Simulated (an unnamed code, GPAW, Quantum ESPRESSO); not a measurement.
# Monolayer T-SnBr2: surface electronic structure, part 3 of 8

Wanted: the bands by layer, the work function or ionisation potential, and valence spectra of monolayer T-SnBr2.

unnamed code, Quantum ESPRESSO 7.5 and GPAW 26.7.0; DFT, PBEsol, plane-wave PAW, default files, scalar-relativistic (the session's first sound run).

So far, gap on the k-mesh (eV): step 3 (relaxing the atoms, PBEsol) 1.97; step 4 (layer-resolved bands, DOS and potential, PBEsol) 1.97; step 5 (with spin–orbit coupling, PBEsol spin-orbit) 1.92.

## Step 6: Quantum ESPRESSO: self-consistent run

This step: DFT, PBEsol, plane waves, ultrasoft GBRV pseudopotentials, scalar-relativistic (Quantum ESPRESSO 7.5).

The main run's cell is run in Quantum ESPRESSO, with other potentials, to see which digits hang on the program.

scf.in

```
&control
  calculation = 'scf'
  prefix = 'pes'
  outdir = './tmp'
  pseudo_dir = './pp'
  tprnfor = .true.
/
&system
  ibrav = 0
  nat = 3
  ntyp = 2
  ecutwfc = 40.0
  ecutrho = 200.0
  occupations = 'smearing'
  nbnd = 22
  smearing = 'fd'
  degauss = 0.00147
/
&electrons
  conv_thr = 1.8e-08
  mixing_beta = 0.3
  electron_maxstep = 120
  mixing_mode = 'local-TF'
/
ATOMIC_SPECIES
Br 79.9040 br_pbesol_v1.4.uspp.F.UPF
Sn 118.7100 sn_pbesol_v1.4.uspp.F.UPF
CELL_PARAMETERS angstrom
 4.329809838 0.000000000 0.000000000
 -2.164904919 3.749725313 0.000000000
 0.000000000 0.000000000 18.345602034
ATOMIC_POSITIONS crystal
Br 0.333333333 0.666666667 0.588583221
Sn 0.000000000 0.000000000 0.500000000
Br 0.666666667 0.333333333 0.411416779
K_POINTS automatic
6 6 1 0 0 0
```

Started as:

```bash
$ OMP_NUM_THREADS=1 mpirun -n 4 pw.x -nk 4 -in scf.in > scf.out
```

The log of the run:

```text
Program PWSCF v.7.5 starts

     This program is part of the open-source Quantum ESPRESSO suite
     for quantum simulation of materials; please cite
         "P. Giannozzi et al., J. Phys.:Condens. Matter 21 395502 (2009);
         "P. Giannozzi et al., J. Phys.:Condens. Matter 29 465901 (2017);
         "P. Giannozzi et al., J. Chem. Phys. 152 154105 (2020);
          URL
     in publications or presentations arising from this work. More details at

     Parallel version (MPI & OpenMP), running on       4 processor cores
     Number of MPI processes:                 4
     Threads/MPI process:                     1

     MPI processes distributed on     1 nodes
     280295 MiB available memory on the printing compute node when the environment starts

     Current dimensions of program PWSCF are:
     Max number of different atomic species (ntypx) = 10
     Max number of k-points (npk) =  40000
     Max angular momentum in pseudopotentials (lmaxx) =  4
     Message from routine setup:
     using ibrav=0 with symmetry is DISCOURAGED, use correct ibrav instead

     K-points division:     npool     =       4
     Subspace diagonalization in iterative solution of the eigenvalue problem:
     a serial algorithm will be used

     G-vector sticks info
     --------------------
     sticks:   dense  smooth     PW     G-vecs:    dense   smooth      PW
     Sum         925     745    211                96085    68863   10833

     Using Slab Decomposition

     bravais-lattice index     =            0
     lattice parameter (alat)  =       8.1822  a.u.
     unit-cell volume          =    2010.0037 (a.u.)^3
     number of atoms/cell      =            3
     number of atomic types    =            2
     number of electrons       =        28.00
     number of Kohn-Sham states=           22
     kinetic-energy cutoff     =      40.0000  Ry
     charge density cutoff     =     200.0000  Ry
     scf convergence threshold =      1.8E-08
     mixing beta               =       0.3000
     number of iterations used =            8  local-TF  mixing
     Exchange-correlation= SLA  PW   PSX  PSC
                           (   1   4  10   8   0   0   0)

     celldm(1)=   8.182155  celldm(2)=   0.000000  celldm(3)=   0.000000
     celldm(4)=   0.000000  celldm(5)=   0.000000  celldm(6)=   0.000000

     crystal axes: (cart. coord. in units of alat)
               a(1) = (   1.000000   0.000000   0.000000 )
               a(2) = (  -0.500000   0.866025   0.000000 )
               a(3) = (   0.000000   0.000000   4.237046 )

     reciprocal axes: (cart. coord. in units 2 pi/alat)
               b(1) = (  1.000000  0.577350 -0.000000 )
               b(2) = (  0.000000  1.154701  0.000000 )
               b(3) = (  0.000000 -0.000000  0.236014 )

     PseudoPot. # 1 for Br read from file:
     ./pp/br_pbesol_v1.4.uspp.F.UPF
     Pseudo is Ultrasoft + core correction, Zval =  7.0
     Generated by new atomic code, or converted to UPF format
     Using radial grid of  879 points,  6 beta functions with:
                l(1) =   0
                l(2) =   0
                l(3) =   1
                l(4) =   1
                l(5) =   2
                l(6) =   2
     Q(r) pseudized with  8 coefficients,  rinner =    1.200   1.200   1.200
                                                       1.200   1.200

     PseudoPot. # 2 for Sn read from file:
     ./pp/sn_pbesol_v1.4.uspp.F.UPF
     Pseudo is Ultrasoft + core correction, Zval = 14.0
     Generated by new atomic code, or converted to UPF format
     Using radial grid of  891 points,  6 beta functions with:
                l(1) =   0
                l(2) =   0
                l(3) =   1
                l(4) =   1
                l(5) =   2
                l(6) =   2
     Q(r) pseudized with  8 coefficients,  rinner =    1.350   1.350   1.350
                                                       1.350   1.350

     atomic species   valence    mass     pseudopotential
     Br                7.00    79.90400     Br( 1.00)
     Sn               14.00   118.71000     Sn( 1.00)

     12 Sym. Ops., with inversion, found

   Cartesian axes

     site n.     atom                  positions (alat units)
         1        Br     tau(   1) = (  -0.0000000   0.5773503   2.4938540  )
         2        Sn     tau(   2) = (   0.0000000   0.0000000   2.1185228  )
         3        Br     tau(   3) = (   0.5000000   0.2886751   1.7431917  )

     number of k points=     7  Fermi-Dirac smearing, width (Ry)=  0.0015
                       cart. coord. in units 2pi/alat
        k(    1) = (   0.0000000   0.0000000   0.0000000), wk =   0.0555556
        k(    2) = (   0.0000000   0.1924501   0.0000000), wk =   0.3333333
        k(    3) = (   0.0000000   0.3849002   0.0000000), wk =   0.3333333
        k(    4) = (   0.0000000  -0.5773503   0.0000000), wk =   0.1666667
        k(    5) = (   0.1666667   0.2886751   0.0000000), wk =   0.3333333
        k(    6) = (   0.1666667   0.4811252   0.0000000), wk =   0.6666667
        k(    7) = (   0.3333333   0.5773503   0.0000000), wk =   0.1111111

     Dense  grid:    96085 G-vectors     FFT dimensions: (  40,  40, 160)

     Smooth grid:    68863 G-vectors     FFT dimensions: (  36,  36, 144)

     Initial potential from superposition of free atoms

     starting charge      26.9999, renormalised to      28.0000

     negative rho (up, down):  2.221E-04 0.000E+00
     Starting wfcs are   17 randomized atomic wfcs +    5 random wfcs

     Self-consistent Calculation

     iteration #  1     ecut=    40.00 Ry     beta= 0.30
     Davidson diagonalization with overlap
     ethr =  1.00E-02,  avg # of iterations = 10.3

     Threshold (ethr) on eigenvalues was too large:
     Diagonalizing with lowered threshold

     Davidson diagonalization with overlap
     ethr =  9.48E-04,  avg # of iterations =  2.0

     negative rho (up, down):  1.323E-04 0.000E+00

     total energy              =    -240.17913421 Ry
     estimated scf accuracy    <       0.31717272 Ry

     iteration #  2     ecut=    40.00 Ry     beta= 0.30
     Davidson diagonalization with overlap
     ethr =  1.13E-03,  avg # of iterations =  1.3

     negative rho (up, down):  4.351E-04 0.000E+00

     total energy              =    -240.05301868 Ry
     estimated scf accuracy    <       0.20500570 Ry

     iteration #  3     ecut=    40.00 Ry     beta= 0.30
     Davidson diagonalization with overlap
     ethr =  7.32E-04,  avg # of iterations =  3.3

     negative rho (up, down):  1.107E-03 0.000E+00

     total energy              =    -240.08697375 Ry
     estimated scf accuracy    <       0.01594951 Ry

     iteration #  4     ecut=    40.00 Ry     beta= 0.30
     Davidson diagonalization with overlap
     ethr =  5.70E-05,  avg # of iterations = 14.1

     negative rho (up, down):  2.487E-03 0.000E+00

     total energy              =    -240.09075723 Ry
     estimated scf accuracy    <       0.00552182 Ry

     iteration #  5     ecut=    40.00 Ry     beta= 0.30
     Davidson diagonalization with overlap
     ethr =  1.97E-05,  avg # of iterations =  7.1

     negative rho (up, down):  3.652E-03 0.000E+00

     total energy              =    -240.09226244 Ry
     estimated scf accuracy    <       0.00166562 Ry

     iteration #  6     ecut=    40.00 Ry     beta= 0.30
     Davidson diagonalization with overlap
     c_bands:  2 eigenvalues not converged
     ethr =  5.95E-06,  avg # of iterations = 10.1

     negative rho (up, down):  3.767E-03 0.000E+00

     total energy              =    -240.09258000 Ry
     estimated scf accuracy    <       0.00047364 Ry

     iteration #  7     ecut=    40.00 Ry     beta= 0.30
     Davidson diagonalization with overlap
     ethr =  1.69E-06,  avg # of iterations =  7.1

     negative rho (up, down):  3.684E-03 0.000E+00

     total energy              =    -240.09260900 Ry
     estimated scf accuracy    <       0.00022285 Ry

     iteration #  8     ecut=    40.00 Ry     beta= 0.30
     Davidson diagonalization with overlap
     ethr =  7.96E-07,  avg # of iterations =  2.6

     negative rho (up, down):  1.979E-03 0.000E+00

     total energy              =    -240.09255102 Ry
     estimated scf accuracy    <       0.00018154 Ry

     iteration #  9     ecut=    40.00 Ry     beta= 0.30
     Davidson diagonalization with overlap
     ethr =  6.48E-07,  avg # of iterations =  8.3

     negative rho (up, down):  1.730E-03 0.000E+00

     total energy              =    -240.09259403 Ry
     estimated scf accuracy    <       0.00001811 Ry

     iteration # 10     ecut=    40.00 Ry     beta= 0.30
     Davidson diagonalization with overlap
     ethr =  6.47E-08,  avg # of iterations =  4.3

     negative rho (up, down):  3.918E-04 0.000E+00

     total energy              =    -240.09257753 Ry
     estimated scf accuracy    <       0.00001725 Ry

     iteration # 11     ecut=    40.00 Ry     beta= 0.30
     Davidson diagonalization with overlap
     ethr =  6.16E-08,  avg # of iterations =  9.9

     negative rho (up, down):  2.637E-04 0.000E+00

     total energy              =    -240.09257792 Ry
     estimated scf accuracy    <       0.00000133 Ry

     iteration # 12     ecut=    40.00 Ry     beta= 0.30
     Davidson diagonalization with overlap
     ethr =  4.74E-09,  avg # of iterations =  4.0

     negative rho (up, down):  1.188E-04 0.000E+00

     total energy              =    -240.09257793 Ry
     estimated scf accuracy    <       0.00000016 Ry

     iteration # 13     ecut=    40.00 Ry     beta= 0.30
     Davidson diagonalization with overlap
     ethr =  5.83E-10,  avg # of iterations =  5.1

     negative rho (up, down):  9.284E-05 0.000E+00

     total energy              =    -240.09257781 Ry
     estimated scf accuracy    <       0.00000031 Ry

     iteration # 14     ecut=    40.00 Ry     beta= 0.30
     Davidson diagonalization with overlap
     ethr =  5.83E-10,  avg # of iterations =  3.0

     negative rho (up, down):  8.888E-05 0.000E+00

     total energy              =    -240.09257792 Ry
     estimated scf accuracy    <       0.00000002 Ry

     iteration # 15     ecut=    40.00 Ry     beta= 0.30
     Davidson diagonalization with overlap
     ethr =  6.52E-11,  avg # of iterations =  5.3

     negative rho (up, down):  8.815E-05 0.000E+00

     End of self-consistent calculation

          k = 0.0000 0.0000 0.0000 (  8559 PWs)   bands (ev):

   -23.5834 -23.5785 -23.5785 -23.5709 -23.5709 -17.3030 -16.9292  -8.8947
    -4.7724  -4.7724  -4.6511  -4.6372  -4.6372  -3.6088  -1.0099   0.5734
     0.5734   2.8173   3.0965   3.7286   5.0327   5.0913

          k = 0.0000 0.1925 0.0000 (  8604 PWs)   bands (ev):

   -23.5835 -23.5813 -23.5782 -23.5711 -23.5684 -17.2279 -16.8910  -8.9827
    -5.5224  -5.1010  -4.9938  -4.6306  -4.5452  -3.2157  -0.3916   0.4646
     0.8285   3.1926   3.2771   4.1198   4.2496   5.1505

          k = 0.0000 0.3849 0.0000 (  8590 PWs)   bands (ev):

   -23.5926 -23.5792 -23.5785 -23.5704 -23.5626 -17.0561 -16.8266  -9.2216
    -6.3606  -5.4921  -5.3765  -4.6066  -4.5825  -3.2742  -0.0834   1.2130
     1.3024   3.3221   3.8402   4.1511   4.8912   5.3713

          k = 0.0000-0.5774 0.0000 (  8602 PWs)   bands (ev):

   -23.5973 -23.5788 -23.5788 -23.5693 -23.5595 -16.9462 -16.8131  -9.3707
    -6.6778  -5.6508  -5.4343  -4.6203  -4.6148  -3.4686   0.0036   1.3421
     1.6052   3.0729   4.9738   5.0069   5.3445   5.6022

          k = 0.1667 0.2887 0.0000 (  8588 PWs)   bands (ev):

   -23.5886 -23.5805 -23.5783 -23.5711 -23.5646 -17.1030 -16.8402  -9.1446
    -5.9933  -5.8122  -5.0792  -4.7939  -4.5354  -3.0783   0.2936   0.5383
     1.2268   3.6518   3.7490   3.9433   4.5081   4.9286

          k = 0.1667 0.4811 0.0000 (  8592 PWs)   bands (ev):

   -23.5935 -23.5815 -23.5773 -23.5695 -23.5619 -16.9471 -16.8126  -9.3343
    -6.4887  -6.0021  -5.5280  -4.7753  -4.5607  -3.1426   0.4904   1.1064
     1.5054   3.5690   4.5788   4.7795   5.1401   5.5790

          k = 0.3333 0.5774 0.0000 (  8640 PWs)   bands (ev):

   -23.5881 -23.5881 -23.5756 -23.5661 -23.5661 -16.8485 -16.8485  -9.3702
    -6.3292  -6.3292  -5.9146  -4.6757  -4.6757  -2.9852   1.0395   1.0395
     1.5248   4.4864   4.7680   4.7680   5.5024   6.1333

     the Fermi energy is    -2.1409 ev

!    total energy              =    -240.09257793 Ry
     estimated scf accuracy    <          5.3E-09 Ry
     smearing contrib. (-TS)   =       0.00000000 Ry
     internal energy E=F+TS    =    -240.09257793 Ry

     The total energy is F=E-TS. E is the sum of the following terms:
     one-electron contribution =    -647.06340021 Ry
     hartree contribution      =     330.28334485 Ry
     xc contribution           =     -81.78836336 Ry
     ewald contribution        =     158.47584079 Ry

     convergence has been achieved in  15 iterations

     negative rho (up, down):  8.815E-05 0.000E+00

     Forces acting on atoms (cartesian axes, Ry/au):

     atom    1 type  1   force =     0.00000000    0.00000000    0.00110606
     atom    2 type  2   force =    -0.00000000    0.00000000    0.00000000
     atom    3 type  1   force =     0.00000000    0.00000000   -0.00110606

     Total force =     0.001564     Total SCF correction =     0.000142

     XML data file, charge density, pseudopotentials, collected wavefunctions

     Called by init_run:

     Called by electrons:

     Called by c_bands:

     Called by *egterg:

     Called by h_psi:

     General routines

     Parallel routines

=------------------------------------------------------------------------------=
   JOB DONE.
=------------------------------------------------------------------------------=
```

Numbers from this step:

| Property | Result |
| --- | --- |
| free energy | -3266.6259 eV |
| Fermi energy | -2.141 eV |
| gap on the k-mesh | 1.975 eV |

## Step 7: Quantum ESPRESSO: planar potential

pp.x writes the bare plus Hartree potential and average.x takes its planar mean, whose flat part in the vacuum is the vacuum level.

pp.in

```
&inputpp
  prefix = 'pes'
  outdir = './tmp'
  filplot = 'v.dat'
  plot_num = 11
/
```

average.in

```
1
v.dat
1.0
400
3
3.779
```

Started as:

```bash
$ OMP_NUM_THREADS=1 pp.x -in pp.in > pp.out
$ OMP_NUM_THREADS=1 average.x < average.in > average.out
```

The log of the run:

```text
[banner, memory and clock lines left out]
Program POST-PROC v.7.5 starts

          URL

     ./tmp/pes.save/

     IMPORTANT: XC functional enforced from input :
     Exchange-correlation= PBESOL
                           (   1   4  10   8   0   0   0)
     Any further DFT definition will be discarded
     Please, verify this is what you really want

     G-vector sticks info

     negative rho (up, down):  8.815E-05 0.000E+00

     Calling punch_plot, plot_num =  11
     Writing data to file  v.dat
     Message from routine chdens:
     namelist plot not found or invalid, exiting
```

Numbers from this step:

```yaml
ionisation_potential_upper_face: 6.346 eV
upper_vacuum_level_less_the_lowest_empty_level_kohn_sham_affinity: 4.371 eV
ionisation_potential_lower_face: 6.346 eV
```

From the valence-band maximum. Planar mean, electrostatic potential against z:

z (Å), planar mean, electrostatic potential (eV) and a bar from the least value:
```
      0.0       6.35 ############################
      0.5       6.35 ############################
      1.0       6.35 ############################
      1.5       6.35 ############################
      2.0       6.35 ############################
      2.5       6.35 ############################
      3.0       6.35 ############################
      3.5       6.35 ############################
      4.0       6.35 ############################
      4.5       6.34 ############################
      5.0       6.33 ############################
      5.5       6.29 ############################
      6.0       6.09 ###########################
      6.5       5.07 #########################
      7.0       1.70 ##################
      7.5       7.43 ##############################
      8.0       0.24 ###############
      8.5      -2.30 #########
      9.0      -6.76 
      9.5      -5.63 ##
     10.0      -1.33 ###########
     10.5       3.29 #####################
     11.0       6.05 ###########################
     11.5       2.62 ####################
     12.0       5.57 ##########################
     12.5       6.19 ###########################
     13.0       6.31 ############################
     13.5       6.34 ############################
     14.0       6.34 ############################
     14.5       6.35 ############################
     15.0       6.35 ############################
     15.5       6.35 ############################
     16.0       6.35 ############################
     16.5       6.35 ############################
     17.0       6.35 ############################
     17.5       6.35 ############################
     18.0       6.35 ############################
```

(Part 3 of 8 ends here.)

[Logs are printed without paths, hosts, clocks, repeated set-up lines and the standing remarks that a program may print on its own settings, such as how far it seeks lower states.]

[Hosts, paths, dates, database ids (printed as entryN), source tags and the programs' standing remarks are cut or masked in the printed files.]

[Maps of the electrostatic potential energy from the unnamed code leave out the sawtooth potential of an applied field or a dipole correction, so their vacuum need not be flat; work functions include it.]
